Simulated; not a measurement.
# Monolayer PbIF: surface electronic structure, part 2 of 5

How far below the vacuum do the levels of monolayer PbIF lie, and where along the normal do they sit?

DFT, r2SCAN, plane-wave PAW, default files, scalar-relativistic (the session's first sound run).

So far, ionisation potential, upper face (eV): step 3 (relaxing the atoms) 6.89.

### 4. Layer-resolved bands, DOS and potential

The main run: bands along the zone's path, the projected DOS and the planar potential.

input.yaml

```yaml
crystal:
  lattice:
    - [4.2374, 0.0, 0.0]
    - [0.0, 4.2374, 0.0]
    - [0.0, 0.0, 20.931728]
  atoms:
    - { symbol: I, position: [0.0, 0.5, 0.6432577529] }
    - { symbol: Pb, position: [0.5, 0.0, 0.5680768296] }
    - { symbol: F, position: [0.5, 0.5, 0.5] }
    - { symbol: F, position: [0.0, 0.0, 0.5] }
    - { symbol: Pb, position: [0.0, 0.5, 0.4319231704] }
    - { symbol: I, position: [0.5, 0.0, 0.3567422471] }
kpoints:
  mp_grid: { grid: [6, 6, 1] }
scf:
  occupations: { method: fermi_dirac, width: 0.02 }
  n_extra_bands: 11
hamiltonian:
  xc: r2scan
  pseudopotentials: { kind: paw }
output:
  forces: true
  write_potential: true
  volumetric_format: []
  efg: { contact_densities: true }
  dos:
    projected: true
    de: 0.05
    e_range: [-30, 12]
    method: { smearing: { sigma: 0.12, scheme: gaussian } }
  eigenstates:
    kpoints:
      - [0.5, 0.5, 0.0]
      - [0.475, 0.475, 0.0]
      - [0.45, 0.45, 0.0]
      - [0.425, 0.425, 0.0]
      - [0.4, 0.4, 0.0]
      - [0.375, 0.375, 0.0]
      # [... 40 more points ...]
      - [0.5, 0.42857143, 0.0]
      - [0.5, 0.46428571, 0.0]
    e_range: [-8.0, 6.0]
    unfold:
      supercell_matrix: [[1, 0, 0], [0, 1, 0], [0, 0, 1]]
      layers:
        axis: 3
        edges: [0.165645, 0.447033, 0.447133, 0.552866, 0.552966, 0.834355]
```

Run with:

```
> dft run input.yaml --threads 4 --pin off --max-ram 12288MiB --backend cpu --events-out ev --progress --plain --runs-dir out
```

Numbers of over 12 decimals in the logs are rounded to 6 here.

Output:

```text
[...]
Crystal: 6 atoms, lattice volume = 375.841 Å³
Basis set: ecut = 500 eV, 9541 PW (Γ), exchange–correlation on 128×128×640 points (64 copies of the dense FFT grid, shifted against one another)
Bands: 49, of which v1, the nominal top of the filled ones, is band 38 counted from 1 (37 counted from 0)
Symmetry: 16 space group operations
[...]
k-points: 10 of 36
[...]
SCF iter   1: F=—  HF=-40521.387613 eV  |F-HF|=—  |Δ(HF+E_count)|=         —  Δρ=4.61e-3  dr2=8.85e-2  dr2_τ=6.33e-2  ethr=1.77e-3  ⟨swp⟩=9.0  Hψ=2492  notcnv=0  defer=6
[...]
SCF iter   8: F=-40521.412532 eV  HF=-40521.412532 eV  |F-HF|=1.40e-8  |Δ(HF+E_count)|=   2.13e-7  Δρ=1.38e-6  dr2=7.54e-9  dr2_τ=6.35e-10  ethr=1.32e-10  ⟨swp⟩=20.6  Hψ=4271  notcnv=0
SCF 1 converged in 8 iterations: F = -40521.412532 eV  dr2 = 7.54e-9
[...]
SCF converged after 8 iterations
Free energy (F): -40521.412532 eV
[...]
Internal energy: -40521.412532 eV  (E = F + TS)
E sigma→0 (E₀):  -40521.412532 eV
Fermi energy:    0.021504 eV
[...]
--- Forces (eV/Å), atoms counted from 1 ---
  atom   1  I      0.00000000     0.00000000     0.03675870
  atom   2  Pb     0.00000000     0.00000000     0.02563291
  atom   3  F      0.00000000     0.00000000     0.00000000
  atom   4  F      0.00000000     0.00000000     0.00000000
  atom   5  Pb     0.00000000     0.00000000    -0.02563291
  atom   6  I      0.00000000     0.00000000    -0.03675870
  max |Σ_I F_I| component: 5.88e-29 eV/Å
[...]
atom   1  I  V_zz =   -10.189480   η = 0.0000   by run symmetry: allowed
            electrostatic potential = -8880.706493 V   contact ρ = 1602954.955762 e/Å³
  atom   2  Pb V_zz =   +10.081541   η = 0.0000   by run symmetry: allowed
            electrostatic potential = -17468.121755 V   contact ρ = 16525852.976015 e/Å³
  atom   3  F  V_zz =    -0.608991   η = 0.0000   by run symmetry: allowed
            electrostatic potential = -731.636700 V   contact ρ = 3121.705875 e/Å³
  atom   4  F  V_zz =    -0.608991   η = 0.0000   by run symmetry: allowed
            electrostatic potential = -731.636700 V   contact ρ = 3121.705875 e/Å³
  atom   5  Pb V_zz =   +10.081541   η = 0.0000   by run symmetry: allowed
            electrostatic potential = -17468.121755 V   contact ρ = 16525852.976015 e/Å³
  atom   6  I  V_zz =   -10.189480   η = 0.0000   by run symmetry: allowed
            electrostatic potential = -8880.706493 V   contact ρ = 1602954.955762 e/Å³
--- Band table (eV; the first three rows and the last of 10) ---
  k-point 0: bands = [... 34 lower, -1.9331, -1.7981, -1.7981, -1.7680, 1.3522, 2.7339, 4.4737, 4.4737, ... 7 higher]
  k-point 1: bands = [... 34 lower, -1.8133, -1.7032, -1.6350, -1.4822, 1.9540, 2.9697, 3.8354, 4.2674, ... 7 higher]
  k-point 2: bands = [... 34 lower, -1.6945, -1.6409, -1.5444, -1.4907, 2.9446, 3.0569, 3.2528, 3.7968, ... 7 higher]
  k-point 9: bands = [... 34 lower, -3.1071, -3.1071, -1.8124, -1.8124, 2.6638, 2.6638, 3.1062, 3.1062, ... 7 higher]
```

Elapsed: 34 s, on 4 threads of Arm Neoverse V1, shared host; peak memory 1.6 GiB.

This step gave:

* free energy: -40521.4125 eV
* Fermi energy: 0.02150 eV
* share of occupied states in no projected shell: 0.0028 of the occupied states in the window
* upper vacuum level less the lowest empty level (Kohn–Sham affinity): 4.197 eV

A(k,E), total over k along the path and E. Zero: valence-band maximum.

Ten even steps from '_' (0.0 eV⁻¹) to '@' (8.0 eV⁻¹), each cell a mean:
```
--::--::__..==**--..::______::::::::----====..::====::....--
::::..__::----::==::____________::::--==------..____..--==--
++--==--..__________::::::::::..::----------==--________::++
__::::........::::..__________..::____________..--====--::__
________..________....______....____________________________
______________________......________________________________
____________________________________________________________
____________________________________________________________
____________________________________________________________
____________________________________________________________
....______..--==----========++**##%%##++======::________....
::::--==****----==**##%%@@%%**--......==**%%%%@@%%====--::::
____..==::--++++--::________..::--====::........++%%++..____
==++++----::________________________________________--##====
----..__________________________________________________::--
__________....::::::::......::::::..________________________
%%%%##**----::--====--------==----------============##%%%%%%
______--======--::::::::::::::--======----::======--..______
------::::::::::::::..______..::::--==++**++====------------
______..::........::--======--::..________________....______
____________________________________________________________
____________________....::::..______________________________
```
Columns: k along the path (Å⁻¹) from 0 to 2.53; rows upwards: E (eV) from -6.34 to 5.46.

A(k,E), top over k along the path and E. Zero: valence-band maximum.

Ten even steps from '_' (0.00 eV⁻¹) to '@' (3.52 eV⁻¹), each cell a mean:
```
::::::..__..--++::..::______..::::::--::----..::----::__..::
....____::::::..--..____________..::----::::--..______::::..
==::--::..__________............::::::::------::________..==
__......__........______________..______________::----::::__
____________________..______..______________________________
________________________..__________________________________
____________________________________________________________
____________________________________________________________
____________________________________________________________
____________________________________________________________
....______..--==--==========****##%%##**++++++::________....
::::--==****----++##%%@@@@@@**--......==**##%%@@%%======::::
____..==::--****--::..______..::------::........++%%++..____
==++++----::________________________________________--##====
==--..__________________________________________________--==
____________________________________________________________
::::....____________________________..................::::::
______....__________________________________________________
____________________________________________________________
____________________________________________________________
____________________________________________________________
____________________..........______________________________
```
Columns: k along the path (Å⁻¹) from 0 to 2.53; rows upwards: E (eV) from -6.34 to 5.46.

A(k,E), middle over k along the path and E. Zero: valence-band maximum.

Values in eV⁻¹, 12 rows by 16 columns, each cell a mean:
```
0.6 0.5 0.4 1.0 0.8 0.3 0.0 0.1 0.4 0.6 0.9 0.9 0.4 0.5 0.6 0.7
1.0 0.8 0.4 0.2 0.4 0.4 0.4 0.4 0.5 0.7 0.5 0.5 0.6 0.6 0.6 1.1
0.0 0.2 0.4 0.2 0.1 0.4 0.4 0.4 0.3 0.0 0.0 0.0 0.0 0.1 0.1 0.0
0.0 0.0 0.0 0.0 0.0 0.0 0.0 0.0 0.0 0.0 0.0 0.0 0.0 0.0 0.0 0.0
0.0 0.0 0.0 0.0 0.0 0.0 0.0 0.0 0.0 0.0 0.0 0.0 0.0 0.0 0.0 0.0
0.0 0.0 0.0 0.2 0.2 0.2 0.1 0.1 0.2 0.3 0.1 0.1 0.0 0.0 0.0 0.0
0.1 0.2 0.3 0.3 0.2 0.2 0.2 0.2 0.2 0.3 0.5 0.7 0.6 0.5 0.2 0.1
0.4 0.3 0.2 0.1 0.0 0.1 0.1 0.1 0.1 0.1 0.0 0.0 0.0 0.1 0.4 0.3
2.0 1.4 1.2 0.9 0.8 0.8 0.9 0.8 0.8 0.7 0.4 0.2 0.3 0.6 1.2 2.0
1.3 1.9 2.4 2.9 2.7 2.5 2.4 2.6 2.7 2.6 3.1 3.4 3.1 2.4 2.1 1.3
1.5 1.5 1.3 0.9 1.6 1.9 2.1 1.9 1.7 1.7 1.3 1.3 1.6 1.4 1.3 1.4
0.0 0.0 0.0 0.0 0.1 0.2 0.4 0.3 0.1 0.0 0.0 0.0 0.0 0.0 0.0 0.0
```
Columns: k along the path (Å⁻¹) from 0 to 2.53; rows upwards: E (eV) from -6.34 to 5.46.

Peaks of A(k,E) at the labelled points: for each region the eleven nearest the zero at most, each over 6 % of that point's highest, and the highest may be left out; weight and spread sum the levels within three half widths or 0.3 eV, so near peaks share levels. Peaks of the spectral function, the first 40 of 69 rows:

| point | weight on | E (eV) | A (1/eV) | weight near the peak | rms spread of levels (eV) |
| --- | --- | --- | --- | --- | --- |
| M | total | -4.66 | 12.45 | 2 | 0 |
| M | total | -3.4 | 20.24 | 4 | 0.026 |
| M | total | -2.24 | 12.72 | 2 | 0 |
| M | total | -1.76 | 12.55 | 2 | 0 |
| M | total | -0.48 | 12.59 | 2 | 0 |
| M | total | 4 | 12.88 | 2 | 0 |
| M | total | 4.44 | 12.82 | 2 | 0 |
| M | total | 5.48 | 12.63 | 2 | 0 |
| M | top | -4.66 | 1.265 | 0.202 | 0 |
| M | top | -3.42 | 2.82 | 0.445 | 0.007 |
| M | top | -2.24 | 6.109 | 0.964 | 0 |
| M | top | -1.76 | 5.435 | 0.866 | 0 |
| M | top | -0.48 | 6.039 | 0.96 | 0 |
| M | top | 4 | 4.709 | 0.733 | 0 |
| M | top | 4.44 | 3.511 | 0.545 | 0 |
| M | top | 5.48 | 4.919 | 0.78 | 0 |
| M | middle | -4.66 | 9.915 | 1.594 | 0 |
| M | middle | -3.38 | 16.44 | 3.11 | 0.025 |
| M | middle | -1.76 | 1.68 | 0.267 | 0 |
| M | middle | 4 | 3.454 | 0.532 | 0 |
| M | middle | 4.44 | 5.788 | 0.909 | 0 |
| M | middle | 5.48 | 2.781 | 0.439 | 0 |
| Γ | total | -6.22 | 6.242 | 1 | 0 |
| Γ | total | -4.86 | 12.78 | 2 | 0 |
| Γ | total | -3.78 | 7.081 | 3 | 0.092 |
| Γ | total | -3.6 | 12.98 | 3 | 0.092 |
| Γ | total | -2.68 | 6.262 | 1 | 0 |
| Γ | total | -0.6 | 19.86 | 6 | 0.078 |
| Γ | total | -0.46 | 19.49 | 6 | 0.078 |
| Γ | total | 2.7 | 6.183 | 1 | 0 |
| Γ | total | 4.08 | 6.262 | 1 | 0 |
| Γ | top | -6.22 | 2.162 | 0.348 | 0 |
| Γ | top | -2.68 | 0.906 | 0.145 | 0 |
| Γ | top | -0.6 | 9.57 | 2.89 | 0.078 |
| Γ | top | -0.46 | 9.388 | 2.89 | 0.078 |
| Γ | top | 2.7 | 1.689 | 0.273 | 0 |
| Γ | top | 4.08 | 1.81 | 0.289 | 0 |
| Γ | middle | -6.22 | 1.913 | 0.304 | 0 |
| Γ | middle | -4.86 | 11.93 | 1.868 | 0 |
| Γ | middle | -3.78 | 6.706 | 2.906 | 0.092 |

The DOS has structure finer than the step of the table below, so its rows give means over 1 eV, whole bins alone (the curve runs from -25.7 to 7.34 eV). Peaks (eV: height): total -23.7: 13.0, -16.5: 79.8, -3.6: 10.9, -1.0: 10.7; F 2p -7.6: 2.34, -4.8: 6.03, -3.6: 8.81; I 5p -1.0: 8.48, -0.6: 7.95, 5.6: 1.25; Pb 6s -7.6: 5.91, -3.5: 0.741, -0.3: 0.759; I 5s -11.2: 7.04.

Table of DOS by E, zero at the valence-band maximum; means over each step; 7 of 8 lines; values in states/eV/cell:

| E (eV) | total | F 2p | I 5p | Pb 6s | I 5s | Pb 6p | F 2s |
| --- | --- | --- | --- | --- | --- | --- | --- |
| -25 | 0 | 0 | 0 | 0 | 0 | 0 | 0 |
| -24 | 3.57 | 3.2e-4 | 0.00131 | 0.0276 | 3.3e-4 | 0.187 | 3.32 |
| -23 | 0.433 | 3.4e-5 | 4.2e-5 | 7.5e-4 | 2.9e-5 | 0.0129 | 0.414 |
| -22 | 0 | 0 | 0 | 0 | 0 | 0 | 0 |
| -21 | 0 | 0 | 0 | 0 | 0 | 0 | 0 |
| -20 | 0 | 0 | 0 | 0 | 0 | 0 | 0 |
| -19 | 0 | 0 | 0 | 0 | 0 | 0 | 0 |
| -18 | 0 | 0 | 0 | 0 | 0 | 0 | 0 |
| -17 | 6.25 | 0.0143 | 0.00345 | 1.7e-4 | 0.00343 | 0.00144 | 0.00362 |
| -16 | 13.8 | 0.0242 | 0.00728 | 3.2e-4 | 0.00723 | 0.00350 | 0.0242 |
| -15 | 0 | 0 | 0 | 0 | 0 | 0 | 0 |
| -14 | 0 | 0 | 0 | 0 | 0 | 0 | 0 |
| -13 | 0 | 0 | 0 | 0 | 0 | 0 | 0 |
| -12 | 0.581 | 0.00236 | 0.00244 | 0.0344 | 0.502 | 0.0377 | 6.2e-4 |
| -11 | 3.42 | 0.00568 | 0.00902 | 0.0522 | 3.15 | 0.188 | 0.00407 |
| -10 | 0 | 0 | 0 | 0 | 0 | 0 | 0 |
| -9 | 0 | 0 | 0 | 0 | 0 | 0 | 0 |
| -8 | 1.39 | 0.373 | 0.0567 | 0.935 | 0.0140 | 0.00680 | 0.00495 |
| -7 | 2.43 | 0.516 | 0.124 | 1.66 | 0.0793 | 0.0140 | 0.0272 |
| -6 | 0.181 | 0.00827 | 0.0121 | 0.140 | 0.0133 | 0.00125 | 0.00590 |
| -5 | 3.03 | 2.47 | 0.105 | 0.0132 | 0.0268 | 0.384 | 0.00233 |
| -4 | 5.97 | 5.04 | 0.228 | 0.191 | 0.0153 | 0.436 | 0.00721 |
| -3 | 3.00 | 2.19 | 0.218 | 0.327 | 0.0101 | 0.225 | 3.0e-4 |
| -2 | 1.23 | 0.0915 | 0.914 | 0.0350 | 0.00253 | 0.168 | 0.00630 |
| -1 | 7.05 | 0.411 | 5.81 | 0.254 | 0.0145 | 0.490 | 0.0153 |
| 0 | 3.72 | 0.128 | 3.18 | 0.259 | 0.00504 | 0.129 | 0.00212 |
| 1 | 0 | 0 | 0 | 0 | 0 | 0 | 0 |
| 2 | 0.00210 | 0 | 2.5e-5 | 7.1e-6 | 6.1e-5 | 0.00182 | 1.2e-4 |
| 3 | 0.524 | 0.0126 | 0.0374 | 0.00120 | 0.00815 | 0.416 | 0.0239 |
| 4 | 3.15 | 0.138 | 0.290 | 0.0216 | 0.0491 | 2.39 | 0.0899 |
| 5 | 4.48 | 0.225 | 0.420 | 0.0284 | 0.0768 | 3.44 | 0.0245 |
| 6 | 3.84 | 0.226 | 0.480 | 0.00713 | 0.0146 | 2.84 | 0.00384 |

Simulated valence spectra by photon energy, shown to 13 eV, since a deeper line would dwarf them at some energies; the 100 % can be that line's tail at the edge; this run's widths, added to any smearing of the DOS itself: Gaussian 0.1 eV, Lorentzian 0.1 eV plus 0.05 an eV of depth. Table of intensity by binding energy, zero at the valence-band maximum; values in % of the maximum within 13 eV:

| binding energy (eV) | 21.2 eV | 60 eV | 1486.7 eV | 5414.7 eV | 9251.7 eV |
| --- | --- | --- | --- | --- | --- |
| -1 | 1.38 | 1.06 | 1.90 | 1.81 | 1.75 |
| 0 | 39.0 | 8.33 | 40.8 | 40.9 | 40.8 |
| 1 | 89.9 | 23.0 | 89.7 | 89.8 | 89.8 |
| 2 | 11.8 | 5.69 | 11.3 | 11.2 | 11.2 |
| 3 | 23.7 | 28.7 | 11.2 | 10.3 | 11.8 |
| 4 | 53.4 | 71.6 | 16.7 | 10.7 | 11.3 |
| 5 | 27.9 | 37.1 | 10.5 | 7.77 | 8.23 |
| 6 | 3.19 | 4.86 | 4.90 | 5.64 | 6.67 |
| 7 | 8.45 | 9.47 | 15.9 | 22.3 | 29.3 |
| 8 | 4.56 | 6.60 | 9.40 | 12.3 | 15.5 |
| 9 | 0.831 | 3.61 | 5.57 | 5.91 | 6.31 |
| 10 | 0.409 | 4.43 | 9.04 | 10.0 | 11.0 |
| 11 | - | 10.2 | 45.3 | 58.2 | 71.2 |
| 12 | - | 8.96 | 21.3 | 24.2 | 27.1 |

Maxima picked by a test of local sharpness, so broad peaks and shoulders can be missing; peaks within 0.45 eV of a curve's cut are left out. Valence peaks, by row:

| photon energy (eV) | binding energy (eV) | height (% of the maximum within 13 eV) | main shell | its share (%) |
| --- | --- | --- | --- | --- |
| 21.2 | 7.489 | 16.92 | F 2p | 62.03 |
| 21.2 | 4.639 | 52.48 | F 2p | 88.61 |
| 21.2 | 3.539 | 77.76 | F 2p | 87.77 |
| 21.2 | 0.8889 | 100 | I 5p | 89.27 |
| 21.2 | 0.5889 | 94.73 | I 5p | 93.37 |
| 60 | 23.64 | 13.09 | F 2s | 72.75 |
| 60 | 16.44 | 641.8 | Pb 5d | 99.89 |
| 60 | 11.29 | 11.87 | Pb 5d | 48.85 |
| 60 | 7.489 | 18.28 | F 2p | 81.51 |
| 60 | 4.639 | 69.02 | F 2p | 95.62 |
| 60 | 3.539 | 100 | F 2p | 96.85 |
| 60 | 0.9389 | 24.93 | I 5p | 53.96 |
| 1487 | 23.64 | 46.84 | F 2s | 89.46 |
| 1487 | 16.44 | 807.2 | Pb 5d | 99.83 |
| 1487 | 11.24 | 55.01 | I 5s | 83.65 |
| 1487 | 7.489 | 27.19 | Pb 6s | 68.77 |
| 1487 | 4.689 | 17.47 | F 2p | 47.67 |
| 1487 | 3.539 | 26.69 | F 2p | 45.94 |
| 1487 | 0.8889 | 100 | I 5p | 90.72 |
| 1487 | 0.5889 | 95.84 | I 5p | 93.79 |
| 5415 | 23.64 | 23.22 | F 2s | 79.77 |
| 5415 | 16.44 | 689.5 | Pb 5d | 99.85 |
| 5415 | 11.24 | 71.12 | I 5s | 87.68 |
| 5415 | 7.489 | 39.56 | Pb 6s | 82.9 |
| 5415 | 4.689 | 12.13 | Pb 6p | 37.47 |
| 5415 | 3.489 | 20.16 | Pb 6s | 34.84 |
| 5415 | 0.8889 | 100 | I 5p | 87.83 |
| 5415 | 0.5389 | 94.85 | I 5p | 91.57 |
| 5415 | 0.3889 | 93.86 | I 5p | 87.98 |
| 9252 | 23.64 | 18.48 | F 2s | 76.86 |
| 9252 | 16.44 | 559.8 | Pb 5d | 99.8 |
| 9252 | 11.24 | 87.34 | I 5s | 90.48 |
| 9252 | 7.489 | 52.9 | Pb 6s | 87.28 |
| 9252 | 4.689 | 12.8 | Pb 6p | 43.97 |
| 9252 | 3.489 | 22.76 | Pb 6s | 43.44 |
| 9252 | 0.8889 | 100 | I 5p | 84.66 |
| 9252 | 0.5389 | 93.82 | I 5p | 89.23 |
| 9252 | 0.3389 | 94.61 | I 5p | 83.04 |

From the valence-band maximum. The planar mean, electrostatic potential by z:

| z (Å) | planar mean, electrostatic potential (eV) |
| --- | --- |
| 0.0 | 6.89 |
| 0.5 | 6.89 |
| 1.0 | 6.89 |
| 1.5 | 6.89 |
| 2.0 | 6.89 |
| 2.5 | 6.89 |
| 3.0 | 6.89 |
| 3.5 | 6.89 |
| 4.0 | 6.89 |
| 4.5 | 6.88 |
| 5.0 | 6.86 |
| 5.5 | 6.76 |
| 6.0 | 6.29 |
| 6.5 | 4.15 |
| 7.0 | 1.21 |
| 7.5 | 0.760 |
| 8.0 | -1.37 |
| 8.5 | -3.75 |
| 9.0 | -4.20 |
| 9.5 | -2.72 |
| 10.0 | -0.635 |
| 10.5 | -2.51 |
| 11.0 | -0.394 |
| 11.5 | -3.13 |
| 12.0 | -4.23 |
| 12.5 | -3.54 |
| 13.0 | -1.05 |
| 13.5 | 0.908 |
| 14.0 | 1.35 |
| 14.5 | 4.66 |
| 15.0 | 6.40 |
| 15.5 | 6.78 |
| 16.0 | 6.87 |
| 16.5 | 6.88 |
| 17.0 | 6.89 |
| 17.5 | 6.89 |
| 18.0 | 6.89 |
| 18.5 | 6.89 |
| 19.0 | 6.89 |
| 19.5 | 6.89 |
| 20.0 | 6.89 |
| 20.5 | 6.89 |

[end of part 2 of 5]

[Logs are printed without paths, hosts, clocks, repeated set-up lines and the standing remarks that a program may print on its own settings, such as how far it seeks lower states.]

[Hosts, paths, dates, database ids (printed as entryN), source tags and the programs' standing remarks are cut or masked in the printed files.]

[Maps of the electrostatic potential energy from the program leave out the sawtooth potential of an applied field or a dipole correction, so their vacuum need not be flat; work functions include it.]
